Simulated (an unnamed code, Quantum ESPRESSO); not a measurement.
# CsH (Pm-3m): potentials for phonons, part 3 of 3

Wanted: the same phonon run on CsH (Pm-3m) at several levels.

Quantum ESPRESSO 7.5; DFT LDA, scalar-relativistic, plane waves, PseudoDojo norm-conserving pseudopotentials.

So far, mean static dielectric tensor (ions relaxed, fixed cell): step 6 (zone-centre analysis) 12.4.

## Step 10: Zone-centre response, LDA, GBRV ultrasoft

Level of this step: DFT LDA, scalar-relativistic, plane waves, GBRV ultrasoft pseudopotentials (Quantum ESPRESSO).

It starts from a fresh copy of the ground state of step 9.

The input, ph.in:

```
phonons
 &inputph
    prefix='x',
    outdir='./tmp',
    fildyn='g.dyn',
    tr2_ph=1.0d-18,
    epsil=.true.,
 /
0.000000000 0.000000000 0.000000000
```

Command:

```sh
$ OMP_NUM_THREADS=1 mpirun -n 4 ph.x -nk 4 -in ph.in > ph.out
```

The program printed:

```text
[banners, grids, parts of the stress and lines that vanish by symmetry left out]
[banner, memory and clock lines left out]
Program PHONON v.7.5

[...]
Exchange-correlation= PZ
                           (   1   1   0   0   0   0   0)
[...]
kinetic-energy cut-off    =      40.0000  Ry
     charge density cut-off    =     240.0000  Ry
     convergence threshold     =      1.0E-18
[...]
Exchange-correlation= PZ
                           (   1   1   0   0   0   0   0)
[...]
q = (   0.0000000   0.0000000   0.0000000 )
     49 Sym.Ops. (with q -> -q+G )
     G cutoff =  286.0687  (  20341 G-vectors)     FFT grid: ( 36, 36, 36)
     G cutoff =  190.7125  (  11067 G-vectors)  smooth grid: ( 27, 27, 27)
     number of k points=    20
[...]
Mode symmetry, O_h (m-3m)  point group:
[...]
Dielectric constant
[...]
End of electric fields calculation
          Dielectric constant in cartesian axis
[...]
Ey  (        0.00000        1.16949        0.00000 )
      Ez  (        0.00000        0.00000        1.16949 )
           atom    2  H     Mean Z*:       -1.17425
      Ex  (       -1.17425        0.00000        0.00000 )
      Ey  (        0.00000       -1.17425        0.00000 )
      Ez  (        0.00000        0.00000       -1.17425 )
          Effective charges Sum: Mean:       -0.00476
[...]
Effective charges (d Force / dE) in cartesian axis with asr applied:
           atom    1  Cs    Mean Z*:        1.17187
[...]
atom    2  H     Mean Z*:       -1.17187
[...]
q = (    0.000000000   0.000000000   0.000000000 )
[...]
freq (    1) =      -0.170325 [THz] =      -5.681435 [cm-1]
     freq (    2) =      -0.170325 [THz] =      -5.681435 [cm-1]
     freq (    3) =      -0.170325 [THz] =      -5.681435 [cm-1]
     freq (    4) =      12.585422 [THz] =     419.804506 [cm-1]
     freq (    5) =      12.585422 [THz] =     419.804506 [cm-1]
     freq (    6) =      12.585422 [THz] =     419.804506 [cm-1]
[...]
Mode symmetry, O_h (m-3m)  point group:
     freq (   1-   3) =         -5.7  [cm-1]   --> T_1u G_15  G_4- I
     freq (   4-   6) =        419.8  [cm-1]   --> T_1u G_15  G_4- I
```

Numbers from this step:

```
miss of the charge sum rule                                       : 0.004760 e
largest acoustic frequency at the zone centre before the sum rule : -5.68 cm⁻¹
highest optical zone-centre mode (no LO-TO term)                  : 419.8 cm⁻¹
lowest optical zone-centre mode                                   : 419.8 cm⁻¹
mean high-frequency dielectric constant                           : 4.261
largest Born charge in size (third of the trace)                  : 1.174 e
```

Born charge (rows field, columns displacement), before the sum rule (e), principal values of the symmetric part by kind of site:

```tsv
atom	atoms with these values	low	middle	high	mean
Cs1	1	1.17	1.17	1.17	1.17
H2	1	-1.17	-1.17	-1.17	-1.17
```

In full for Cs1:

```
1.17 0.00 0.00
0.00 1.17 0.00
0.00 0.00 1.17
```

The acoustic modes at Γ come out as far as 5.7 cm⁻¹ from zero, where they should vanish, a small numerical error; the Born charges miss their sum rule by 0.0048 e, which is good.

## Step 11: Zone-centre analysis, LDA, GBRV ultrasoft

The input, dynmat.in:

```
 &input
    fildyn='g.dyn',
    asr='simple',
    fileig='dynmat.eig',
    lperm=.true.,
 /
```

Command:

```sh
$ dynmat.x -in dynmat.in > dynmat.out
```

The program printed:

```text
[banners, grids, parts of the stress and lines that vanish by symmetry left out]
[banner, memory and clock lines left out]
Program DYNMAT v.7.5

     Reading Dynamical Matrix from file g.dyn
     ...Force constants read
     ...epsilon and Z* read
     A direction for q was not specified:TO-LO splitting will be absent

     Polarizability (A^3 units)
     multiply by 0.479190 for Clausius-Mossotti correction
        12.411248    0.000000    0.000000
         0.000000   12.411248    0.000000
[...]
IR activities are in (D/A)^2/amu units

# mode   [cm-1]    [THz]      IR
    1     -0.00   -0.0000    0.0000
    2      0.00    0.0000    0.0000
    3      0.00    0.0000    0.0000
    4    419.79   12.5849   31.6700
    5    419.79   12.5849   31.6700
    6    419.79   12.5849   31.6700

Electronic dielectric permittivity tensor (relative, adimensional)
[...]
... with zone-center polar mode contributions
[...]
0.000000   12.273873    0.000000
        -0.000000    0.000000   12.273873
```

Numbers from this step:

```yaml
mean_static_dielectric_constant: 12.27
```

Unit eigenvectors of the mass-weighted matrix after the sum rule; no LO-TO term. The modes at Γ (shares of kinetic energy by element, %):

```tsv
mode	frequency (cm⁻¹)	symmetry	Cs %	H %
1	0.0	acoustic	99	1
2	0.0	acoustic	99	1
3	0.0	acoustic	99	1
4	419.8	T1u	1	99
5	419.8	T1u	1	99
6	419.8	T1u	1	99
```

With LDA and GBRV ultrasoft the highest optical mode lies at 420 cm⁻¹, +1.0 % from the first level, in a cell 0.5 % smaller.

## Step 12: The ladder

Simple sum rule. Levels:

```tsv
functional	potentials	ecutwfc (Ry)	volume (Å³/atom)	pressure (GPa)	gap (eV)	mode 4 (cm⁻¹)	mode 5 (cm⁻¹)	mode 6 (cm⁻¹)	mean ε∞
LDA	PseudoDojo norm-conserving	74	24.05	-0.01	2.42	415.6	415.6	415.6	4.252
LDA	GBRV ultrasoft	40	23.92	0	2.426	419.8	419.8	419.8	4.261
```

## Step 13: Cross-check with the unnamed code

A second program on the same cell, potentials, cutoff and meshes tests the implementation of the phonon response, not its convergence. Its field response is summed in its own way. Its k mesh is centred on Γ.

This step: DFT LDA, scalar-relativistic, plane waves, PseudoDojo norm-conserving pseudopotentials (unnamed code).

The input, input.yaml:

```yaml
crystal:
  lattice:
    - [3.636554819, 0.0, 0.0]
    - [0.0, 3.636554819, 0.0]
    - [0.0, 0.0, 3.636554819]
  atoms:
    - { symbol: Cs, position: [0.0, 0.0, 0.0] }
    - { symbol: H, position: [0.5, 0.5, 0.5] }
kpoints:
  mp_grid: { grid: [6, 6, 6] }
hamiltonian:
  xc: lda
  pseudopotentials: { kind: nc, accuracy: standard }
scf:
  occupations: { method: fixed }
output:
  eigenvalues: true
basis:
  ecutwfc: 1006.821
phonons:
  method: dfpt
  dielectric: true
  rigid_motions: translations
```

Command:

```sh
$ dft run input.yaml --threads 4 --pin off --max-ram 8192MiB --backend cpu --events-out ev --progress --plain --runs-dir out
```

The program printed:

```text
Warning: basis.ecutwfc = 1006.821 eV is below the records' recommended 1006.821291 eV, and the density's cutoff is lower with it unless basis.ecutrho_ratio is high enough to keep the records' density cutoff: compare with a run at a higher cutoff
Engine: dft, aarch64-unknown-linux-gnu
Pseudopotentials: kind: nc
Pseudopotential: Cs, nc, valence charge 9, recommended cutoff 653.07327 eV (normal), Cs.nc.paw (PseudoDojo's, or run here from an input of PseudoDojo's; its table is named by hamiltonian.pseudopotentials.accuracy)
Pseudopotential: H, nc, valence charge 1, recommended cutoff 1006.821291 eV (normal), H.nc.paw (PseudoDojo's, or run here from an input of PseudoDojo's; its table is named by hamiltonian.pseudopotentials.accuracy)
Functional definition: SPW92
  exchange = slater_x
  correlation = pw_c
Crystal: 2 atoms, lattice volume = 48.092 Å³
Basis set: ecut = 1006.821 eV, 3431 PW (Γ), exchange–correlation on 80×80×80 points (8 copies of the dense FFT grid, shifted against one another)
Bands: 9, of which v1, the nominal top of the filled ones, is band 5 counted from 1 (4 counted from 0)
Symmetry: 48 space group operations
k-points: 40 of 216 (irreducible under 8 space group operations, time reversal used)
Non-local potential: Cs, projectors of the file, l = 0: 2, l = 1: 2, l = 2: 2, l = 3: 2
Non-local potential: H, projectors of the file, l = 0: 2, l = 1: 1
Initial density: superposition of atomic densities (chi_scale 0.1, normalization cell, long waves kept (reshape's long-wave potential 0.00 eV rms))
Initial wavefunctions: pseudopotential atomic-orbital guess
Functional: x = slater, c = lda
SCF iter   1: F=—  HF=-654.355796 eV  |F-HF|=—  |Δ(HF+E_count)|=         —  Δρ=3.92e-2  dr2=1.22e0  ethr=3.10e-3  ⟨swp⟩=5.4  Hψ=2435  notcnv=0  defer=69
preconditioner: auto → none  [insulator: Δε(μ)=3.588 eV  Ē_g=11.808 eV  n_scr=6 (ndim 8)  ℏωp=15.1 eV  f_vac=0.000  ε∞_Penn≈2.6]
SCF iter   2: F=—  HF=-653.877146 eV  |F-HF|=—  |Δ(HF+E_count)|=   4.79e-1  Δρ=5.05e-3  dr2=1.79e-2  ethr=3.10e-3  ⟨swp⟩=3.1  Hψ=898  notcnv=0  defer=78
SCF iter   3: F=—  HF=-653.874844 eV  |F-HF|=—  |Δ(HF+E_count)|=   2.30e-3  Δρ=2.57e-3  dr2=1.92e-3  ethr=1.79e-4  ⟨swp⟩=2.5  Hψ=832  notcnv=0  defer=79
SCF iter   4: F=—  HF=-653.875356 eV  |F-HF|=—  |Δ(HF+E_count)|=   5.12e-4  Δρ=3.90e-4  dr2=6.36e-5  ethr=1.92e-5  ⟨swp⟩=2.1  Hψ=472  notcnv=0  defer=79
SCF iter   5: F=—  HF=-653.875351 eV  |F-HF|=—  |Δ(HF+E_count)|=   4.64e-6  Δρ=5.30e-5  dr2=1.23e-6  ethr=6.36e-7  ⟨swp⟩=2.4  Hψ=576  notcnv=0  defer=79
SCF iter   6: F=—  HF=-653.875344 eV  |F-HF|=—  |Δ(HF+E_count)|=   7.00e-6  Δρ=4.97e-6  dr2=1.10e-8  ethr=1.23e-8  ⟨swp⟩=2.2  Hψ=574  notcnv=0  defer=76
SCF iter   7: F=—  HF=-653.875344 eV  |F-HF|=—  |Δ(HF+E_count)|=   2.16e-9  Δρ=7.76e-7  dr2=2.79e-10  ethr=1.10e-10  ⟨swp⟩=2.4  Hψ=591  notcnv=0  defer=76
SCF iter   8: F=-653.875344 eV  HF=-653.875344 eV  |F-HF|=2.27e-13  |Δ(HF+E_count)|=  4.33e-11  Δρ=5.65e-8  dr2=9.44e-13  ethr=1.00e-12  ⟨swp⟩=14.7  Hψ=4388  notcnv=0
SCF 1 converged in 8 iterations: F = -653.875344 eV  dr2 = 9.44e-13
DFPT response loops at Γ: preconditioner auto → none (the input reference at scf.mixing.eps_inf says where Resta's filter doesn't serve); β = 0.50; Broyden in place of MSR1
── the response to a field inside a basis, on 6×6×6 k-points: an SCF that follows is theirs, and a resumed run solves both again ──
Bands: 6, of which v1, the nominal top of the filled ones, is band 5 counted from 1 (4 counted from 0)
k-points: 10 of 216
Initial density: handed on by an earlier stage of this run
Initial wavefunctions: pseudopotential atomic-orbital guess (no wavefunctions were taken with the density)
Eigensolver: Dense (10 Hₖ)
SCF iter   1: F=—  HF=-653.875048 eV  |F-HF|=—  |Δ(HF+E_count)|=         —  Δρ=4.32e-5  dr2=3.43e-7  ethr=1.00e-1
preconditioner: auto → none  [insulator: Δε(μ)=3.040 eV  Ē_g=10.268 eV  n_scr=6 (ndim 8)  ℏωp=15.1 eV  f_vac=0.000  ε∞_Penn≈3.2]
SCF iter   2: F=-653.875048 eV  HF=-653.875048 eV  |F-HF|=3.67e-8  |Δ(HF+E_count)|=   2.57e-8  Δρ=2.12e-5  dr2=3.07e-8  ethr=3.43e-9
SCF 1 converged in 2 iterations: F = -653.875048 eV  dr2 = 3.07e-8
DFPT response loops at Γ: mixed as the last ones told, above
WARN: field response: ε∞ stands inside a basis, on 6×6×6 points; the force constants stand on the 6×6×6 k-mesh, whose period is 11.11 times the interband length at k = (-0.5000, -0.5000, -0.5000), direct gap 2.420 eV, under 14: take them and everything formed from them as unconverged, and compare with a denser kpoints.mp_grid
SCF converged after 8 iterations
Free energy (F): -653.875344 eV
Harris-Foulkes:  -653.875344 eV  (|F-HF|=2.27e-13)
Internal energy: -653.875344 eV  (E = F + TS)
E sigma→0 (E₀):  -653.875344 eV
Fermi energy:    5.380832 eV
--- Per-component energies (eV) ---
  E_band       = -40.663043
  E_kinetic    = 155.308526
  E_local      = -280.023203  (includes V_loc(G=0)·N_el)
  E_nonlocal   = 89.896014
  E_hartree    = 66.842650
  E_xc         = -196.692479
  E_vxc        = -139.529676  (∫ρ·V_xc dr)
  E_ewald      = -489.206852
  E_smearing   = -0.000000  (= −TS)
  E_closure    = -0.000000  (closes the sum)
  Σ components = -653.875344   (vs F -653.875344, Δ=0.00e0)
--- Band table (eV; the first three rows and the last of 40) ---
  k-point 0: bands = ["-16.4486", "-2.1159", "-2.1159", "-2.1159", "3.2244", "8.5271", "8.5271", "13.6552", "15.7774"]
  k-point 1: bands = ["-16.3873", "-2.7878", "-2.0589", "-2.0589", "3.7451", "8.7125", "9.1872", "12.6986", "13.7617"]
  k-point 2: bands = ["-16.2595", "-3.8455", "-1.9411", "-1.9411", "4.7186", "8.8863", "9.1622", "12.2538", "12.2538"]
  k-point 39: bands = ["-15.7200", "-3.4791", "-3.4791", "-3.4791", "5.3808", "7.8011", "7.8011", "7.8011", "17.4230"]
--- Phonons (Γ-DFPT): 2 representative perturbations + reference, on 40 of 216 k-points (Σ response iterations 6) ---
  k mesh reduced under 8 symmetry operations, with k and −k counted as one. Each operation leaves every solved perturbation unchanged. A smaller set is not considered because the run solves the response to a homogeneous field
  ASR residual: 2.478e-5 → 0.000e0 eV/Å²; symmetrization residual: 1.835e-8 eV/Å²
  ASR residual per site (eV/Å²): 2.48e-5 9.05e-6
  Γ frequencies (cm⁻¹): 0.00 0.00 0.00 415.68 415.68 415.68
  ε∞ (high-frequency dielectric tensor):
        4.204096     0.000000     0.000000
        0.000000     4.204096     0.000000
        0.000000     0.000000     4.204096
  ε⁰ (static dielectric tensor: ions relaxed, cell fixed):
       12.192346     0.000000    -0.000000
        0.000000    12.192346     0.000000
       -0.000000     0.000000    12.192346
  ε⁰ − ε∞ (ionic part):
        7.988250     0.000000    -0.000000
        0.000000     7.988250     0.000000
       -0.000000     0.000000     7.988250
  softest optical mode at Γ: 415.68 cm⁻¹; the repairs (sum rule, projections) moved no ω² at Γ by more than (1.57 cm⁻¹)²
  Born effective charges Z* (e; rows j = field, columns β = displacement):
    site 0:
         1.16172    0.00000   -0.00000
         0.00000    1.16172    0.00000
         0.00000    0.00000    1.16172
    site 1:
        -1.16172   -0.00000    0.00000
        -0.00000   -1.16172    0.00000
         0.00000    0.00000   -1.16172
  Z* charge neutrality: 7.588e-4 e pre-enforcement
  solved inside a basis spanned on kpoints, on 6×6×6 k-points, its susceptibility summed on 10×10×10: ε∞ is read to err by 1.6e-2, Z* by 9.9e-3 e (field_mesh: kpoints solves on kpoints); Z* is corrected for what the basis lacks
  optical modes at Γ without the LO–TO term, one row a degenerate level:
      ω (cm⁻¹)  modes    IR ((D/Å)²/amu)
        415.68      3            93.3697
  optical modes at Γ + LO–TO along q̂ = [1.0000, 0.0000, 0.0000]:
      ω (cm⁻¹)  modes    IR ((D/Å)²/amu)
        415.68      2            62.2465
        707.89      1            31.1232
  optical modes at Γ + LO–TO along q̂ = [0.0000, 1.0000, 0.0000]:
      ω (cm⁻¹)  modes    IR ((D/Å)²/amu)
        415.68      2            62.2465
        707.89      1            31.1232
  optical modes at Γ + LO–TO along q̂ = [0.0000, 0.0000, 1.0000]:
      ω (cm⁻¹)  modes    IR ((D/Å)²/amu)
        415.68      2            62.2465
        707.89      1            31.1232
```

Wall time 50 s (4 threads); peak memory 0.53 GiB; 59 s of CPU time.

Numbers from this step:

```
gap on the k-mesh                                : 2.420 eV
volume per atom                                  : 24.05 Å³
sum-rule residual before enforcement             : 2.48e-5 eV/Å²
miss of the charge sum rule                      : 7.59e-4 e
estimated error of the dielectric tensor         : 0.01626
estimated error of the Born charges              : 0.009905 e
highest optical zone-centre mode (no LO-TO term) : 415.7 cm⁻¹
lowest optical zone-centre mode                  : 415.7 cm⁻¹
mean high-frequency dielectric constant          : 4.204
largest Born charge in size (third of the trace) : 1.162 e
mean static dielectric constant                  : 12.19
highest mode moved by the LO-TO term             : 707.9 cm⁻¹
```

Transverse modes. Infrared lines, with heights relative to the strongest:

```tsv
position (cm⁻¹)	label	IR intensity ((D/Å)²/amu), degenerate modes summed, relative
416	T1u	100
```

The log warns that the force constants on this k mesh are to be taken as unconverged.

## Step 14: The two compared: QE PseudoDojo and the unnamed code, PseudoDojo

Numbers from this step:

- root-mean-square difference: 0.04 cm⁻¹
- largest difference: 0.04 cm⁻¹

Frequencies side by side, by row:

```tsv
q (reciprocal lattice)	mode	QE PseudoDojo (cm⁻¹)	unnamed code, PseudoDojo (cm⁻¹)
0 0 0	1	0	0
0 0 0	2	0	0
0 0 0	3	0	0
0 0 0	4	415.6	415.7
0 0 0	5	415.6	415.7
0 0 0	6	415.6	415.7
```

The two runs side by side. Further quantities:

```tsv
quantity	QE PseudoDojo	unnamed code, PseudoDojo
mean ε∞	4.252	4.204
largest Born charge in size (e; the first before, the second after the charge sum rule)	1.176	1.162
```

At the zone centre the largest difference (acoustic modes at Γ apart) is 0.010 % of the highest mode.

## Step 15: Outcome

```
space group after relaxation                                                        : Pm-3m
volume per atom                                                                     : 24.0 Å³
gap on the k-mesh                                                                   : 2.42 eV
highest optical zone-centre mode (no LO-TO term)                                    : 415.6 cm⁻¹
highest mode moved by the LO-TO term                                                : 710.0 cm⁻¹
mean high-frequency dielectric constant                                             : 4.25
largest Born charge in size (third of the trace)                                    : 1.18 e
mean static dielectric constant                                                     : 12.4
imaginary optical modes at the zone centre, first level (no q mesh in this session) : none
highest listed optical mode, LDA with PseudoDojo NC                                 : 415.6 cm⁻¹
highest listed optical mode, LDA with GBRV ultrasoft                                : 419.8 cm⁻¹
largest difference from the unnamed code, PseudoDojo                                          : 0.04 cm⁻¹
```

Counted from their means, the levels span 0.5 % in volume and 1.0 % in the highest listed mode, with one functional throughout. At the LDA level the optical modes of CsH (Pm-3m) at the zone centre (no LO-TO term) lie at 416 cm⁻¹. Along the directions run, the highest mode that the macroscopic field moves lies at 710 cm⁻¹. Lattice motion raises the mean dielectric constant from 4.252 to 12.41. The Lyddane-Sachs-Teller relation holds: (ωLO/ωTO)² is 2.92 and ε₀/ε∞ is 2.92. QE PseudoDojo and the unnamed code, PseudoDojo agree to 0.04 cm⁻¹ (0.010 % of the highest mode compared) on all solved modes but the acoustic ones at Γ, without the LO-TO term. The highest LO mode, which hangs on the field response, is 710 against 708 cm⁻¹. These are harmonic frequencies at zero temperature: anharmonic shifts and linewidths and thermal expansion are left out. Spin-orbit coupling is left out, which can matter for the heavy elements here. The LDA runs differ in the fit of the correlation energy, Perdew-Zunger in some and Perdew-Wang in others. The unnamed code's log warns that force constants on this k mesh are to be taken as unconverged, an error that the frequencies of both programs share. The structure comes from a database and need not be the phase that is stable at ambient conditions.

[Host names and launcher messages were left out of these logs when they were recorded.]

[Logs are printed without paths, hosts, clocks, repeated set-up lines and the standing remarks that a program may print on its own settings, such as how far it seeks lower states.]

[Hosts, paths, dates, database ids (printed as entryN), source tags and the programs' standing remarks are cut or masked in the printed files.]
